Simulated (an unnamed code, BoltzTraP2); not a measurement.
# MgO: band edges, effective masses and transport, part 3 of 3

Wanted: the gap, valleys, effective masses and constant-relaxation-time transport of MgO.

unnamed code; DFT PBEsol, scalar-relativistic, plane waves, PAW.

So far, gap on the ground-state mesh (eV): step 2 (a first look on a coarse mesh) 3.32; step 3 (relaxing cell and atoms, k-mesh 9×9×6, smearing width 0.02 eV) 3.27; step 6 (k-mesh 9×9×6, smearing width 0.01 eV, other band count) 3.27. Also hole density-of-states mass at 300 K (m_e): step 7 (transport from the interpolated bands) 1.24.

## Step 8: BoltzTraP2

A public code on the same bands checks the own sums.

This step: DFT PBEsol, scalar-relativistic, plane waves, PAW; rigid bands, constant relaxation time (BoltzTraP2 26.3.1).

Started as:

```
$ btp2 -vv -n 2 interpolate -m 3 -e -0.13 -E 0.13 boltztrap.boltztrap
$ btp2 -vv -n 2 integrate interpolation.bt2 300:801:250
```

Numbers of over 12 decimals in the logs are rounded to 6 here.

What it wrote:

```text
[... loader messages cut ...]
INFO    │ successfully loaded a VASP calculation
INFO    │ Fermi energy: 0.280670
INFO    │ Number of independent second-order linear response tensors: 2
INFO    │ Nvalence (before BANDANA) = 32.0
INFO    │ BANDANA output
INFO    │ 11 0.077791 0.162979 True
INFO    │ 12 0.101477 0.173313 True
INFO    │ 13 0.129121 0.191022 True
INFO    │ 14 0.153825 0.206552 True
INFO    │ 15 0.173313 0.220502 True
INFO    │ 16 0.340838 0.513696 True
INFO    │ Nvalence (after BANDANA chops off low and high lying bands) = 10.0
INFO    │ there are 384 irreducible k points in the input
INFO    │ 1152 irreducible k points have been requested
INFO    │ 24 unique rotations
INFO    │ 27648 total k points in the sphere
INFO    │ 1402 irreducible k points have been generated
INFO    │ the interpolation took 0.713 s
INFO    │ about to save the results to <dir>
INFO    │ saving the results took 0.0912 s
INFO    │ successfully loaded a BT2 calculation
INFO    │ Fermi energy: 0.280670
INFO    │ sucessfully loaded interpolation.bt2
INFO    │ rebuilding the bands took 0.512 s
INFO    │ computing the DOS took 0.287 s
INFO    │ smoothing the DOS took 0.00106 s
INFO    │ Temperatures: [300. 550. 800.]
INFO    │ Fermi level from DFT: 0.280670
INFO    │ Refined Fermi level: 0.280787
INFO    │ Intrinsic chemical potential for each T: [0.28078739 0.28078739 0.28078739]
INFO    │ Chemical potentials: [0.10153878 0.10201361 0.10248844 0.10296327 0.1034381  0.10391293
INFO    │  ...
INFO    │ computing the FD moments took 0.478 s
INFO    │ trace output file: interpolation.trace
INFO    │ conductivity/seebeck output file: interpolation.condtens
INFO    │ Hall coefficient output file: interpolation.halltens
INFO    │ JSON output file: interpolation.btj
```

It took 7.3 s on 2 threads of Arm Neoverse N1, shared host; peak memory 0.41 GiB.

Resolved: 1.6 or more steps of the interpolation mesh to the thermal or Fermi wavevector, and some 400 points in the thermal shell; interpolated between the rows of .condtens and .halltens to the stated doping; y agrees with x. Transport, by row:

```tsv
T (K)	doping (cm^-3, + holes)	mu - E_VBM (eV)	S x (uV/K)	S z (uV/K)	sigma/tau x (1/(Ω m s))	sigma/tau z (1/(Ω m s))	kappa_e/tau x (W/(m K s))	kappa_e/tau z (W/(m K s))	R_H xyz, B along z (cm³/C)	resolved by the mesh
300	-1.00e21	4.122	-14.4	-14	6.12e19	4.67e19	3.84e14	3.59e14	-0.00584	no
300	-3.00e20	3.697	-31.8	-11.1	1.88e19	1.79e19	1.62e14	1.37e14	-0.0228	no
300	-1.00e20	3.485	-35.8	-57.5	7.65e18	6.77e18	5.33e13	4.33e13	-0.0617	no
300	-3.00e19	3.368	-100.3	-96.3	2.42e18	2.24e18	1.54e13	1.26e13	-0.205	no
300	-1.00e19	3.309	-176.5	-172.4	7.97e17	7.41e17	4.90e12	4.39e12	-0.632	no
300	-1.00e18	3.234	-357.2	-362.6	8.17e16	7.40e16	4.73e11	3.87e11	-6.23	no
300	1.00e18	0.0917	526.8	511.6	1.24e16	5.87e16	7.69e10	2.84e11	6.52	yes
300	1.00e19	0.0299	331.9	313.5	1.23e17	5.85e17	7.71e11	2.93e12	0.652	yes
300	3.00e19	-0.0034	243.6	222.4	3.68e17	1.71e18	2.33e12	9.15e12	0.217	yes
300	1.00e20	-0.05	158	138.1	1.21e18	5.23e18	8.07e12	2.91e13	0.0651	no
300	3.00e20	-0.1138	99.5	71.9	3.58e18	1.26e19	2.42e13	8.79e13	0.0211	yes
300	1.00e21	-0.2253	61.8	37.8	1.09e19	2.68e19	8.44e13	2.31e14	0.00627	yes
550	-1.00e21	4.119	-23.2	-20.8	5.75e19	4.79e19	7.37e14	6.53e14	-0.0062	yes
550	-3.00e20	3.692	-49.6	-44.5	2.02e19	1.80e19	2.68e14	2.32e14	-0.0211	no
550	-1.00e20	3.478	-85.4	-88.2	7.46e18	6.55e18	9.01e13	7.72e13	-0.0624	no
550	-3.00e19	3.349	-162.4	-158.2	2.35e18	2.08e18	2.53e13	2.29e13	-0.207	no
550	-1.00e19	3.274	-246.6	-242.3	7.91e17	7.13e17	8.21e12	7.31e12	-0.622	no
550	-1.00e18	3.154	-439.2	-436.1	7.96e16	7.19e16	8.10e11	7.10e11	-6.23	no
550	1.00e18	0.2175	631.1	596.3	1.18e16	4.69e16	1.54e11	4.75e11	6.44	yes
550	1.00e19	0.107	434.1	399	1.18e17	4.65e17	1.55e12	4.80e12	0.643	yes
550	3.00e19	0.0521	342.3	306.8	3.53e17	1.37e18	4.67e12	1.44e13	0.214	yes
550	1.00e20	-0.0146	247.6	211.6	1.17e18	4.31e18	1.58e13	4.84e13	0.064	yes
550	3.00e20	-0.0899	174.3	139.3	3.42e18	1.12e19	4.88e13	1.47e14	0.0211	yes
550	1.00e21	-0.201	125.5	101.7	1.05e19	2.70e19	1.67e14	5.00e14	0.00614	yes
800	-1.00e21	4.114	-33.4	-31.5	5.66e19	4.80e19	1.08e15	9.19e14	-0.00627	yes
800	-3.00e20	3.684	-68	-66	2.02e19	1.78e19	3.68e14	3.18e14	-0.0209	yes
800	-1.00e20	3.463	-119.9	-120.6	7.33e18	6.42e18	1.22e14	1.07e14	-0.0626	no
800	-3.00e19	3.32	-204.5	-202.8	2.29e18	2.02e18	3.49e13	3.13e13	-0.207	yes
800	-1.00e19	3.225	-292.9	-290.3	7.73e17	6.86e17	1.14e13	1.02e13	-0.623	yes
800	-1.00e18	3.058	-488.2	-485.6	7.76e16	6.92e16	1.13e12	1.01e12	-6.23	yes
800	1.00e18	0.3708	720.7	685.7	1.08e16	3.63e16	2.40e11	8.21e11	6.42	yes
800	1.00e19	0.2113	523.2	488.5	1.07e17	3.61e17	2.41e12	8.28e12	0.641	yes
800	3.00e19	0.134	430.4	396.1	3.21e17	1.07e18	7.23e12	2.49e13	0.214	yes
800	1.00e20	0.0456	332.7	300.1	1.06e18	3.44e18	2.40e13	8.28e13	0.0639	yes
800	3.00e20	-0.0435	253.3	226.3	3.09e18	9.40e18	7.06e13	2.46e14	0.0211	yes
800	1.00e21	-0.1584	189.1	181.5	9.46e18	2.54e19	2.14e14	7.49e14	0.00619	yes
```

Where its mesh resolves the carriers it lies within 1 µV/K of the own sums, in the mean over directions.

## Step 9: Outcome

```
gap                                                      : 3.275 eV, direct
valence-band maximum                                     : Γ
conduction-band minimum                                  : Γ
electron masses (mₑ)                                     : 0.334, 0.334, 0.367
hole masses (mₑ)                                         : 0.388, 2.04, 2.04
Seebeck coefficient at 300 K, n-type 1e19 cm⁻³ (x, y, z) : -173, -173, -171 µV/K
Seebeck coefficient at 300 K, p-type 1e19 cm⁻³ (x, y, z) : 332, 332, 315 µV/K
```

**Reading.** MgO has a direct gap of 3.27 eV at this level, from Γ to Γ, with conductivity masses of 0.34 mₑ (from the curvature) for electrons and 0.84 mₑ for holes. The conduction valley is nearly isotropic. At 1e20 cm⁻³ and 300 K the power factor over τ is larger for holes, by a factor of 2.9; equal relaxation times are assumed, which favours heavy bands. BoltzTraP2 and the finer own interpolation differ by 0 µV/K in the median over 5 shared points, 1 at most. Between 1e17 and 1e18 cm⁻³ the Seebeck coefficient of holes falls by 198 µV/K, the (k/e) ln 10 = 198 µV/K a decade of a non-degenerate gas. The Lorenz number goes from 1.77 there (1.86 for one parabolic band at constant τ) to 2.49 at 1e21 cm⁻³, near the degenerate limit of 2.44, in 1e-8 V²/K². Semilocal functionals usually give gaps that are too small, and light masses that are too light along with them. Heavy hole masses rest on level differences of a few meV, which the changing plane-wave count disturbs at this cutoff; they can be off by a quarter.

[Launcher and loader lines and one remark on files are left out of these logs.]

[Logs are printed without paths, hosts, clocks, repeated set-up lines and the standing remarks that a program may print on its own settings, such as how far it seeks lower states.]

[Hosts, paths, dates, database ids (printed as entryN), source tags and the programs' standing remarks are cut or masked in the printed files.]
